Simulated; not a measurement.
**Cs_Zn (0) in a 54-atom cell of ZnS (F-43m)**

How does the lattice of ZnS (F-43m) respond to Cs_Zn at charge 0, and which states lie at the filling edge? The model is a cell of 54 host atoms with 1 Zn taken out and 1 Cs put in.

Method: plane-wave PAW DFT, r2SCAN; relaxation and single points of a defect supercell.

### Step 1. The structure

The cell holds 54 atoms: 26 Zn, 27 S and 1 Cs. Cell: a = 11.435 Å, b = 11.435 Å, c = 11.435 Å, α = 60.0°, β = 60.0°, γ = 60.0°. It derives from ZnS (space group F-43m). Nearest the centre at fractional (0.667, 0.333, 0.667): Cs47 at 0.00 Å, S22 at 2.33 Å, S40 at 2.33 Å, S24 at 2.33 Å, S28 at 2.33 Å, Zn43 at 3.81 Å, Zn35 at 3.81 Å, Zn11 at 3.81 Å.

Known beforehand: the electronic dielectric constant, 6.09, and the static one, 9.21, computed on the host (DFPT, PBEsol, on the r2SCAN cell), and a cell off the functional's own equilibrium shifts the ionic part.

The cell's shortest repeat is 11.4 Å.

The run is spin-polarised, with the moment locked to 1 μB.

### Step 2. Relaxing the atoms, r2SCAN

Each atom starts 0.05 Å or so off its site in a random direction: a symmetric start keeps its symmetry, and would miss off-centre moves and Jahn–Teller distortions. Forces are taken at one point at (¼, ¼, ¼). The electron count is odd, so at least one spin is unpaired; this run locks the moment at 1 μB.

The input, q0_M1.relax/input.yaml:

```yaml
crystal:
  lattice:
    - [0.0, 8.08548368, 8.08548368]
    - [8.08548368, 0.0, 8.08548368]
    - [8.08548368, 8.08548368, 0.0]
  atoms:
    - { symbol: Zn, position: [0.0, 0.0, 0.0] }
    - { symbol: S, position: [0.25, 0.25, 0.25] }
    - { symbol: Zn, position: [0.0, 0.0, 0.33333333] }
    - { symbol: S, position: [0.25, 0.25, 0.58333333] }
    - { symbol: Zn, position: [0.0, 0.0, 0.66666667] }
    - { symbol: S, position: [0.25, 0.25, 0.91666667] }
    - { symbol: Zn, position: [0.0, 0.33333333, 0.0] }
    - { symbol: S, position: [0.25, 0.58333333, 0.25] }
    - { symbol: Zn, position: [0.0, 0.33333333, 0.33333333] }
    - { symbol: S, position: [0.25, 0.58333333, 0.58333333] }
    - { symbol: Zn, position: [0.0, 0.33333333, 0.66666667] }
    - { symbol: S, position: [0.25, 0.58333333, 0.91666667] }
    - { symbol: Zn, position: [0.0, 0.66666667, 0.0] }
    - { symbol: S, position: [0.25, 0.91666667, 0.25] }
    - { symbol: Zn, position: [0.0, 0.66666667, 0.33333333] }
    - { symbol: S, position: [0.25, 0.91666667, 0.58333333] }
    - { symbol: Zn, position: [0.0, 0.66666667, 0.66666667] }
    - { symbol: S, position: [0.25, 0.91666667, 0.91666667] }
    - { symbol: Zn, position: [0.33333333, 0.0, 0.0] }
    - { symbol: S, position: [0.58333333, 0.25, 0.25] }
    - { symbol: Zn, position: [0.33333333, 0.0, 0.33333333] }
    - { symbol: S, position: [0.58333333, 0.25, 0.58333333] }
    - { symbol: Zn, position: [0.33333333, 0.0, 0.66666667] }
    - { symbol: S, position: [0.58333333, 0.25, 0.91666667] }
    - { symbol: Zn, position: [0.33333333, 0.33333333, 0.0] }
    - { symbol: S, position: [0.58333333, 0.58333333, 0.25] }
    - { symbol: Zn, position: [0.33333333, 0.33333333, 0.33333333] }
    - { symbol: S, position: [0.58333333, 0.58333333, 0.58333333] }
    - { symbol: Zn, position: [0.33333333, 0.33333333, 0.66666667] }
    - { symbol: S, position: [0.58333333, 0.58333333, 0.91666667] }
    - { symbol: Zn, position: [0.33333333, 0.66666667, 0.0] }
    - { symbol: S, position: [0.58333333, 0.91666667, 0.25] }
    - { symbol: Zn, position: [0.33333333, 0.66666667, 0.33333333] }
    - { symbol: S, position: [0.58333333, 0.91666667, 0.58333333] }
    - { symbol: Zn, position: [0.33333333, 0.66666667, 0.66666667] }
    - { symbol: S, position: [0.58333333, 0.91666667, 0.91666667] }
    - { symbol: Zn, position: [0.66666667, 0.0, 0.0] }
    - { symbol: S, position: [0.91666667, 0.25, 0.25] }
    - { symbol: Zn, position: [0.66666667, 0.0, 0.33333333] }
    - { symbol: S, position: [0.91666667, 0.25, 0.58333333] }
    - { symbol: Zn, position: [0.66666667, 0.0, 0.66666667] }
    - { symbol: S, position: [0.91666667, 0.25, 0.91666667] }
    - { symbol: Zn, position: [0.66666667, 0.33333333, 0.0] }
    - { symbol: S, position: [0.91666667, 0.58333333, 0.25] }
    - { symbol: Zn, position: [0.66666667, 0.33333333, 0.33333333] }
    - { symbol: S, position: [0.91666667, 0.58333333, 0.58333333] }
    - { symbol: Cs, position: [0.66666667, 0.33333333, 0.66666667] }
    - { symbol: S, position: [0.91666667, 0.58333333, 0.91666667] }
    - { symbol: Zn, position: [0.66666667, 0.66666667, 0.0] }
    - { symbol: S, position: [0.91666667, 0.91666667, 0.25] }
    - { symbol: Zn, position: [0.66666667, 0.66666667, 0.33333333] }
    - { symbol: S, position: [0.91666667, 0.91666667, 0.58333333] }
    - { symbol: Zn, position: [0.66666667, 0.66666667, 0.66666667] }
    - { symbol: S, position: [0.91666667, 0.91666667, 0.91666667] }
  host:
    repeats: [3, 3, 3]
    atoms:
      - { symbol: Zn, position: [0.0, 0.0, 0.0] }
      - { symbol: S, position: [0.75, 0.75, 0.75] }
basis:
  ecutwfc: 500
  xc_grid: 2
hamiltonian:
  xc: r2scan
  pseudopotentials: { kind: paw, paw: { folder: soft_1 } }
kpoints:
  mp_grid: { grid: [1, 1, 1], shift: [0.25, 0.25, 0.25] }
magnetization:
  spin_polarized: true
  initial_magnetization: 1
  spin_locking: { lock_magnetization: hard }
scf:
  occupations: { method: fixed }
  max_iter: 80
output:
  forces: true
  charged_corrections:
    epsilon: 6.09
    static_epsilon: 9.21
    defect_position: [0.666667, 0.333333, 0.666667]
relax:
  f_tol: 0.02
  max_steps: 80
  random_displacement: { amplitude: 0.05, seed: 6599 }
checkpoint:
  write: "../q0_M1.relax.run"
  compress: false
  write_wavefunctions: true
  write_every: 100000
```

Run with:

```
$ dft run input.yaml --threads 4 --pin off --max-ram 15073MiB --backend cpu --events-out ev --progress --plain --runs-dir out
```

Numbers of over 12 decimals in the logs are rounded to 6 here.

The program printed:

```text
[... repeated set-up lines and file paths are left out, and long positions are rounded to six places ...]
Warning: This run holds its total moment fixed (magnetization.spin_locking.lock_magnetization: hard) and mixes its density by anderson or broyden (scf.mixing.algorithm, typed or taken by auto). [...]
Engine: dft, aarch64-unknown-linux-gnu
Pseudopotentials: kind: paw
Pseudopotential: Zn, paw, valence charge 12, recommended cutoff 500 eV (meta_gga), soft_1/Zn.paw
Pseudopotential: S, paw, valence charge 6, recommended cutoff 500 eV (meta_gga), soft_1/S.paw
Pseudopotential: Cs, paw, valence charge 9, recommended cutoff 500 eV (meta_gga), soft_1/Cs.paw
Functional definition: r2SCAN
  parameter k0 = 0.174
  parameter k1 = 0.065
  parameter a1 = 4.9479
  exchange = r2scan_x(k0 = k0, k1 = k1, a1 = a1)
  correlation = r2scan_c
Crystal: 54 atoms, lattice volume = 1057.178 Å³
Basis set: ecut = 500 eV, 26813 PW (Γ), exchange–correlation on 180×180×180 points (8 copies of the dense FFT grid, shifted against one another)
Bands: 296, of which v1, the nominal top of the filled ones, is band 242 counted from 1 (241 counted from 0)
Symmetry: 1 space group operations
k-points: 1
Non-local potential: Zn, projectors of the file, l = 0: 2, l = 1: 2, l = 2: 3, l = 3: 1
Non-local potential: S, projectors of the file, l = 0: 2, l = 1: 2, l = 2: 1
Non-local potential: Cs, projectors of the file, l = 0: 3, l = 1: 2, l = 2: 2, l = 3: 2
PAW form: soft (Blöchl's): semilocal exchange-correlation on the pseudo side does not see the compensation charge
PAW frozen core: Zn, regenerated for the run's functional (the file was generated under x = pbe(κ = 0.804, μ = 0.219515), c = pbe(β = 0.066725))
PAW frozen core: S, regenerated for the run's functional (the file was generated under x = pbe(κ = 0.804, μ = 0.219515), c = pbe(β = 0.066725))
PAW frozen core: Cs, regenerated for the run's functional (the file was generated under x = pbe(κ = 0.804, μ = 0.219515), c = pbe(β = 0.066725))
PAW one-centre angular grid: Zn, 590 points (default); XC on 160 Gauss nodes
PAW one-centre angular grid: S, 302 points (default); XC on 160 Gauss nodes
PAW one-centre angular grid: Cs, 302 points (default); XC on 160 Gauss nodes
Initial density: superposition of atomic densities (chi_scale 0.1, normalization cell, long waves kept (reshape's long-wave potential 0.07 eV rms))
Starting moments: Σ|m| = 1 μB on 54 of 54 sites
Initial wavefunctions: pseudopotential atomic-orbital guess
Functional: x = r2scan, c = r2scan; τ floored in thin density (d = 2e-4 eV/Å³)
SCF iter   1: F=—  HF=-116653.654048 eV  |F-HF|=—  |Δ(HF+E_count)|=         —  Δρ=2.72e-2 (↑2.60e-2 ↓2.72e-2)  dr2=3.20e1  dr2_τ=1.72e-1  dr2_m=2.00e-2  M=1.000 μB ∫|m|=1.029 μB  β_m=1.20  ethr=3.10e-3  ⟨swp⟩=7.0  Hψ=2174  notcnv=0  defer=100
preconditioner: auto → Resta (q_TF=auto, 2.394 Å⁻¹)  ε∞=5.5  [insulator: Δε(μ)=0.027 eV  Ē_g=11.805 eV  n_scr=258 (ndim 8)  ℏωp=25.1 eV  f_vac=0.000  ε∞_Penn≈5.5]
spin=Collinear: Resta preconditioning applied to the charge; magnetization (m = ρ↑ − ρ↓) channel mixes plain (no charge-response kernel on spin).
SCF iter   2: F=—  HF=-116650.179814 eV  |F-HF|=—  |Δ(HF+E_count)|=    3.47e0  Δρ=1.59e-2 (↑1.59e-2 ↓1.57e-2)  dr2=1.12e1  dr2_τ=1.84e-2  dr2_m=4.28e-2  M=1.000 μB ∫|m|=1.186 μB  β_m=1.20  ethr=3.10e-3  ⟨swp⟩=4.0  Hψ=1143  notcnv=0  defer=102  κ⁻¹=1.0e0(r=1)
SCF iter   3: F=—  HF=-116649.402075 eV  |F-HF|=—  |Δ(HF+E_count)|=   7.78e-1  Δρ=6.72e-3 (↑6.69e-3 ↓6.72e-3)  dr2=1.90e0  dr2_τ=4.76e-3  dr2_m=2.59e-2  M=1.000 μB ∫|m|=1.339 μB  β_m=1.20  ethr=2.31e-3  ⟨swp⟩=3.0  Hψ=1317  notcnv=0  defer=104  κ⁻¹=5.4e-2(r=2)
SCF iter   4: F=—  HF=-116649.334377 eV  |F-HF|=—  |Δ(HF+E_count)|=   6.77e-2  Δρ=3.38e-3 (↑3.38e-3 ↓3.27e-3)  dr2=4.47e-1  dr2_τ=1.88e-3  dr2_m=5.24e-3  M=1.000 μB ∫|m|=1.213 μB  β_m=1.20  ethr=3.93e-4  ⟨swp⟩=3.0  Hψ=1087  notcnv=0  defer=104  κ⁻¹=2.2e-2(r=3)
SCF iter   5: F=—  HF=-116649.384344 eV  |F-HF|=—  |Δ(HF+E_count)|=   5.00e-2  Δρ=1.88e-3 (↑1.72e-3 ↓1.88e-3)  dr2=1.46e-1  dr2_τ=5.13e-4  dr2_m=1.43e-3  M=1.000 μB ∫|m|=1.165 μB  β_m=1.20  ethr=9.26e-5  ⟨swp⟩=2.5  Hψ=981  notcnv=0  defer=105  κ⁻¹=4.0e-3(r=4)
SCF iter   6: F=—  HF=-116649.395375 eV  |F-HF|=—  |Δ(HF+E_count)|=   1.10e-2  Δρ=1.06e-3 (↑1.01e-3 ↓1.06e-3)  dr2=4.87e-2  dr2_τ=1.25e-4  dr2_m=7.13e-4  M=1.000 μB ∫|m|=1.164 μB  β_m=1.20  ethr=3.03e-5  ⟨swp⟩=3.0  Hψ=982  notcnv=0  defer=105  κ⁻¹=1.6e-3(r=5)
SCF iter   7: F=—  HF=-116649.395997 eV  |F-HF|=—  |Δ(HF+E_count)|=   6.22e-4  Δρ=6.10e-4 (↑6.10e-4 ↓5.16e-4)  dr2=1.07e-2  dr2_τ=8.25e-5  dr2_m=4.34e-4  M=1.000 μB ∫|m|=1.167 μB  β_m=1.20  ethr=1.01e-5  ⟨swp⟩=3.0  Hψ=983  notcnv=0  defer=105  κ⁻¹=7.9e-4(r=6)
SCF iter   8: F=—  HF=-116649.399565 eV  |F-HF|=—  |Δ(HF+E_count)|=   3.57e-3  Δρ=5.70e-4 (↑3.31e-4 ↓5.70e-4)  dr2=6.95e-3  dr2_τ=6.62e-5  dr2_m=6.68e-4  M=1.000 μB ∫|m|=1.160 μB  β_m=1.20  ethr=2.22e-6  ⟨swp⟩=2.5  Hψ=981  notcnv=0  defer=105  κ⁻¹=1.4e-4(r=7)
SCF iter   9: F=—  HF=-116649.401823 eV  |F-HF|=—  |Δ(HF+E_count)|=   2.26e-3  Δρ=5.26e-4 (↑3.02e-4 ↓5.26e-4)  dr2=6.46e-3  dr2_τ=3.94e-5  dr2_m=4.05e-4  M=1.000 μB ∫|m|=1.159 μB  β_m=1.20  ethr=1.44e-6  ⟨swp⟩=2.0  Hψ=1103  notcnv=0  defer=105  κ⁻¹=1.8e-5(r=8)
SCF iter  10: F=—  HF=-116649.402349 eV  |F-HF|=—  |Δ(HF+E_count)|=   5.26e-4  Δρ=4.42e-4 (↑2.77e-4 ↓4.42e-4)  dr2=4.98e-3  dr2_τ=2.52e-5  dr2_m=2.22e-4  M=1.000 μB ∫|m|=1.158 μB  β_m=1.20  ethr=1.34e-6  ⟨swp⟩=2.0  Hψ=977  notcnv=0  defer=105  κ⁻¹=1.2e-5(r=8)
SCF iter  11: F=—  HF=-116649.402604 eV  |F-HF|=—  |Δ(HF+E_count)|=   2.54e-4  Δρ=1.77e-4 (↑1.16e-4 ↓1.77e-4)  dr2=6.97e-4  dr2_τ=7.63e-6  dr2_m=6.94e-5  M=1.000 μB ∫|m|=1.162 μB  β_m=1.20  ethr=1.03e-6  ⟨swp⟩=3.0  Hψ=1462  notcnv=0  defer=105  κ⁻¹=8.4e-6(r=8)
SCF iter  12: F=—  HF=-116649.402830 eV  |F-HF|=—  |Δ(HF+E_count)|=   2.26e-4  Δρ=1.34e-4 (↑7.31e-5 ↓1.34e-4)  dr2=3.85e-4  dr2_τ=3.48e-6  dr2_m=3.70e-5  M=1.000 μB ∫|m|=1.161 μB  β_m=1.20  ethr=1.44e-7  ⟨swp⟩=2.5  Hψ=1056  notcnv=0  defer=105  κ⁻¹=3.9e-5(r=8)
SCF iter  13: F=—  HF=-116649.403000 eV  |F-HF|=—  |Δ(HF+E_count)|=   1.70e-4  Δρ=4.66e-5 (↑3.59e-5 ↓4.66e-5)  dr2=6.13e-5  dr2_τ=4.31e-7  dr2_m=3.44e-6  M=1.000 μB ∫|m|=1.161 μB  β_m=1.20  ethr=7.97e-8  ⟨swp⟩=3.0  Hψ=1429  notcnv=0  defer=105  κ⁻¹=1.1e-4(r=8)
SCF iter  14: F=—  HF=-116649.403019 eV  |F-HF|=—  |Δ(HF+E_count)|=   1.93e-5  Δρ=3.00e-5 (↑2.80e-5 ↓3.00e-5)  dr2=2.84e-5  dr2_τ=6.99e-8  dr2_m=2.50e-7  M=1.000 μB ∫|m|=1.160 μB  β_m=1.20  ethr=1.27e-8  ⟨swp⟩=2.5  Hψ=979  notcnv=0  defer=105  κ⁻¹=1.3e-4(r=8)
[...]
relax step   6: F+E_penalty+E_count = -116657.36251816 eV  Δ(F+E_penalty+E_count) = -1.112e-1 eV  max|allowed force component| = 2.401e-1 eV/Å  Δτ_max = 0.2000 Å  (12 SCF iters, dr2 threshold 3.25e-6 eV, accepted)
relax step   7: F+E_penalty+E_count = -116657.47300194 eV  Δ(F+E_penalty+E_count) = -1.105e-1 eV  max|allowed force component| = 2.468e-1 eV/Å  Δτ_max = 0.1950 Å  (12 SCF iters, dr2 threshold 4.38e-6 eV, accepted)
relax step   8: F+E_penalty+E_count = -116657.55461574 eV  Δ(F+E_penalty+E_count) = -8.161e-2 eV  max|allowed force component| = 1.473e-1 eV/Å  Δτ_max = 0.1963 Å  (8 SCF iters, dr2 threshold 6.09e-5 eV, accepted)
relax step   9: F+E_penalty+E_count = -116657.57882442 eV  Δ(F+E_penalty+E_count) = -2.421e-2 eV  max|allowed force component| = 1.103e-1 eV/Å  Δτ_max = 0.0925 Å  (9 SCF iters, dr2 threshold 7.72e-6 eV, accepted)
relax step  10: F+E_penalty+E_count = -116657.57021481 eV  Δ(F+E_penalty+E_count) = +8.610e-3 eV  max|allowed force component| = 1.371e-1 eV/Å  Δτ_max = 0.1122 Å  (11 SCF iters, dr2 threshold 4.33e-6 eV, rejected (line search))
relax step  11: F+E_penalty+E_count = -116657.57001630 eV  Δ(F+E_penalty+E_count) = +8.808e-3 eV  max|allowed force component| = 2.646e-1 eV/Å  Δτ_max = 0.0561 Å  (13 SCF iters, rejected (line search))
relax step  12: F+E_penalty+E_count = -116657.58257415 eV  Δ(F+E_penalty+E_count) = -3.750e-3 eV  max|allowed force component| = 4.857e-2 eV/Å  Δτ_max = 0.0263 Å  (12 SCF iters, accepted)
relax step  13: F+E_penalty+E_count = -116657.58390545 eV  Δ(F+E_penalty+E_count) = -1.331e-3 eV  max|allowed force component| = 1.189e-2 eV/Å  Δτ_max = 0.0099 Å  (9 SCF iters, dr2 threshold 4.58e-7 eV, accepted)
iter 1 solved again at ethr=6.71e-12 eV; its pass at ethr=3.10e-3 eV (dr2=3.24e-8 eV) is discarded
SCF iter   1: F=—  HF=-116657.583905 eV  |F-HF|=—  |Δ(HF+E_count)|=         —  Δρ=8.57e-7 (↑7.67e-7 ↓8.57e-7)  dr2=3.24e-8  dr2_τ=1.18e-10  dr2_m=2.96e-10  M=1.000 μB ∫|m|=1.165 μB  β_m=1.20  ethr=6.71e-12  ⟨swp⟩=1.0  Hψ=1498  notcnv=0  defer=98
SCF iter   2: F=-116657.583905 eV  HF=-116657.583905 eV  |F-HF|=3.96e-9  |Δ(HF+E_count)|=   5.06e-9  Δρ=6.30e-7 (↑6.19e-7 ↓6.30e-7)  dr2=2.06e-8  dr2_τ=5.30e-11  dr2_m=1.67e-11  M=1.000 μB ∫|m|=1.165 μB  ethr=6.70e-12  ⟨swp⟩=3.0  Hψ=1513  notcnv=0
SCF 14 converged in 2 iterations: F = -116657.583905 eV  dr2 = 2.06e-8
relax step  14: F+E_penalty+E_count = -116657.58390545 eV  Δ(F+E_penalty+E_count) = -2.590e-9 eV  max|allowed force component| = 1.190e-2 eV/Å  Δτ_max = 0.0000 Å  (2 SCF iters, accepted)
NSCF: frozen V_eff on 1 k-points
the band table was solved once a step of the walk had ended and its energy, with any forces and stress, was formed, with the checks that follow a solve (2628 applications of the Hamiltonian). They found nothing against the state; [...]
iter 1 solved again at ethr=4.27e-12 eV; its pass at ethr=3.10e-3 eV (dr2=2.06e-8 eV) is discarded
SCF iter   1: F=—  HF=-116657.583905 eV  |F-HF|=—  |Δ(HF+E_count)|=         —  Δρ=6.30e-7 (↑6.19e-7 ↓6.30e-7)  dr2=2.06e-8  dr2_τ=5.31e-11  dr2_m=1.77e-11  M=1.000 μB ∫|m|=1.165 μB  β_m=1.20  ethr=4.27e-12  ⟨swp⟩=2.0  Hψ=2126  notcnv=0
SCF iter   2: F=-116657.583905 eV  HF=-116657.583905 eV  |F-HF|=2.81e-9  |Δ(HF+E_count)|=   2.88e-9  Δρ=4.89e-7 (↑4.89e-7 ↓4.89e-7)  dr2=1.31e-8  dr2_τ=3.14e-11  dr2_m=5.53e-13  M=1.000 μB ∫|m|=1.165 μB  ethr=4.26e-12  ⟨swp⟩=2.5  Hψ=1084  notcnv=0
SCF 15 converged in 2 iterations: F = -116657.583905 eV  dr2 = 1.31e-8
NSCF: frozen V_eff on 1 k-points
the band table was solved once a step of the walk had ended and its energy, with any forces and stress, was formed, with the checks that follow a solve (1810 applications of the Hamiltonian). They found nothing against the state; [...]
SCF converged after 2 iterations
Stability not checked: this state was not tested for a lower state beside it, because the mixer in use, unlike msr1, does not test its closes by its own steps (another_mixer; see scf.mixing.algorithm and scf.lower_state_search)
Magnetization: 1.0000 μB (242.0000 up, 241.0000 down)
Absolute magnetization: 1.1663 μB (∫|ρ↑−ρ↓|, with the PAW one-centre terms)
Spin contamination: 0.0049 ħ² per cell (⟨S²⟩ above its minimum at these occupations)
Per-site moments (μB) at R_I (Å): [(9.913862256529425e-6, 0.962157), (0.00145907, 0.939215), (-0.000104189, 0.961825), [... 51 left out ...]
Free energy (F): -116657.583905 eV
Harris-Foulkes:  -116657.583905 eV  (|F-HF|=2.81e-9)
Internal energy: -116657.583905 eV  (E = F + TS)
E sigma→0 (E₀):  -116657.583905 eV
Fermi energy:    6.313880 (↑ 6.313880, ↓ 5.959056) eV
--- Per-component energies (eV) ---
  E_band       = 29.265303
  E_kinetic    = 6826.131526
  E_local      = -59691.819509  (includes V_loc(G=0)·N_el)
  E_nonlocal   = 22437.305744
  E_hartree    = 22898.477954
  E_xc         = -4265.006712
  E_vxc        = -3905.250166  (∫ρ·V_xc dr)
  E_paw        = -71571.283701  (= ΣΔE_a)
  E_vpaw       = -11622.566421  (= ΣTr[D̂ρ^β])
  E_aug_tail   = 0.001860  (compensation charges beyond the density's cutoff)
  E_vtau       = 188.506788  (kinetic-family band-sum trace: ∫τ·v_τ [+ j·A + Jᵃ·Aᵃ] dr)
  E_ewald      = -33283.729206
  E_core_change = -7.661860  (= ΣΔE_core)
  E_smearing   = -0.000000  (= −TS)
  E_closure    = -0.000000  (closes the sum)
  Σ components = -116657.583905   (vs F -116657.583905, Δ=0.00e0)
--- Forces (eV/Å), atoms counted from 1 ---
  atom   1  Zn     0.00306713     0.00078258     0.00082953
  atom   2  S      0.00002764     0.00442853    -0.00246011
  [... 8 atoms left out ...]
  atom  11  Zn     0.00100478     0.00194301     0.00253357
  [... 10 atoms left out ...]
  atom  22  S     -0.00510984    -0.00046327     0.00011028
  [... 1 atom left out ...]
  atom  24  S      0.00260747    -0.00672139     0.00250022
  atom  25  Zn    -0.00362230     0.00231653     0.00322770
  [... 2 atoms left out ...]
  atom  28  S      0.00186344     0.00641025    -0.00984728
  [... 6 atoms left out ...]
  atom  35  Zn    -0.00402283     0.00407458     0.00544038
  [... 4 atoms left out ...]
  atom  40  S     -0.00376605     0.00047964    -0.00493497
  [... 2 atoms left out ...]
  atom  43  Zn    -0.00105301    -0.00628824    -0.00372182
  [... 3 atoms left out ...]
  atom  47  Cs    -0.01191721    -0.00283877     0.00331750
  [... 5 atoms left out ...]
  atom  53  Zn    -0.00402463    -0.00541211    -0.00736165
  [... 1 atom left out ...]
  max |Σ_I F_I| component: 6.94e-4 eV/Å
--- Band table (eV) ---
  k-point 0 ↑: bands = ["-14.7251", "-7.9594", "-7.6053", "-7.4428", [... 288 left out ...] "13.0832", "13.0980", "13.1576", "13.2071"]
  k-point 0 ↓: bands = ["-14.6561", "-7.8951", "-7.5266", "-7.3356", [... 288 left out ...] "13.0875", "13.1167", "13.1724", "13.2130"]
--- Relaxed structure (14 steps of the walk, 12 accepted, 0 SCFs on fresh bases) ---
  F+E_penalty+E_count = -116657.58390545 eV   max|allowed force component| = 1.190e-2 eV/Å
  atoms:
    - { symbol: Zn, position: [0.000643, -0.004142, -0.001238] }
    - { symbol: S, position: [0.240397, 0.251584, 0.260250] }
    [... 8 atoms left out ...]
    - { symbol: Zn, position: [0.001386, 0.328999, 0.661578] }
    [... 10 atoms left out ...]
    - { symbol: S, position: [0.583117, 0.246382, 0.578958] }
    [... 1 atom left out ...]
    - { symbol: S, position: [0.561226, 0.198529, 1.012963] }
    - { symbol: Zn, position: [0.323514, 0.321712, 0.016697] }
    [... 2 atoms left out ...]
    - { symbol: S, position: [0.561253, 0.680305, 0.531131] }
    [... 6 atoms left out ...]
    - { symbol: Zn, position: [0.323517, 0.683984, 0.654360] }
    [... 4 atoms left out ...]
    - { symbol: S, position: [0.929700, 0.243763, 0.576285] }
    [... 2 atoms left out ...]
    - { symbol: Zn, position: [0.669542, 0.322971, 0.018482] }
    [... 3 atoms left out ...]
    - { symbol: Cs, position: [0.617042, 0.388197, 0.720904] }
    [... 5 atoms left out ...]
    - { symbol: Zn, position: [0.669527, 0.685874, 0.655623] }
    [... 1 atom left out ...]
```

It took 19 min on 4 threads of Arm Neoverse V1, shared host; peak memory 4.9 GiB.

The steps of the relaxation:

```csv
step,energy less that of the first step (eV),largest force component (eV/Å)
1,0.0000,5.4114
2,-4.3250,3.0603
3,-6.4860,1.7603
4,-7.5059,0.7499
5,-7.8483,0.2067
6,-7.9595,0.2401
7,-8.0700,0.2468
8,-8.1516,0.1473
9,-8.1758,0.1103
10,-8.1672,0.1371
11,-8.1670,0.2646
12,-8.1796,0.0486
13,-8.1809,0.0119
14,-8.1809,0.0119
```

Relaxation steps 10, 11 were tried and not accepted.

The atoms that moved most (Å, from the sites as typed, ahead of the random displacement, the mean shift of all atoms taken out):

```csv
atom,dx,dy,dz,length
S24,0.364,0.605,-0.596,0.924
S28,0.364,-0.595,0.605,0.923
Cs47,0.884,0.043,0.042,0.886
Zn51,-0.209,-0.098,0.092,0.249
Zn37,-0.209,0.092,-0.097,0.248
Zn43,0.068,0.178,-0.061,0.200
Zn53,0.068,-0.061,0.178,0.200
Zn25,0.043,0.061,-0.174,0.189
```

The largest force component ends at 0.0119 eV/Å, within the tolerance of 0.02 eV/Å. The energy fell by 8.18 eV, counted from the randomly displaced start.

Neighbours of Cs47 at the end:

```csv
atom,distance (Å)
S24,2.876
S28,2.877
S40,3.026
S22,3.050
Zn43,3.399
Zn53,3.400
Zn25,3.451
Zn35,3.451
```

[end of part 1 of 2]

[Logs are printed without paths, hosts, clocks, repeated set-up lines and the standing remarks that a program may print on its own settings, such as how far it seeks lower states.]

[Hosts, paths, dates, database ids (printed as entryN), source tags and the programs' standing remarks are cut or masked in the printed files.]

[A defect's name tells the site on which it was built; relaxed atoms can leave that site.]

[For some hosts the program warned that the k-mesh of the response run may be too coarse for force constants and the static dielectric constant; such warnings are not shown here.]
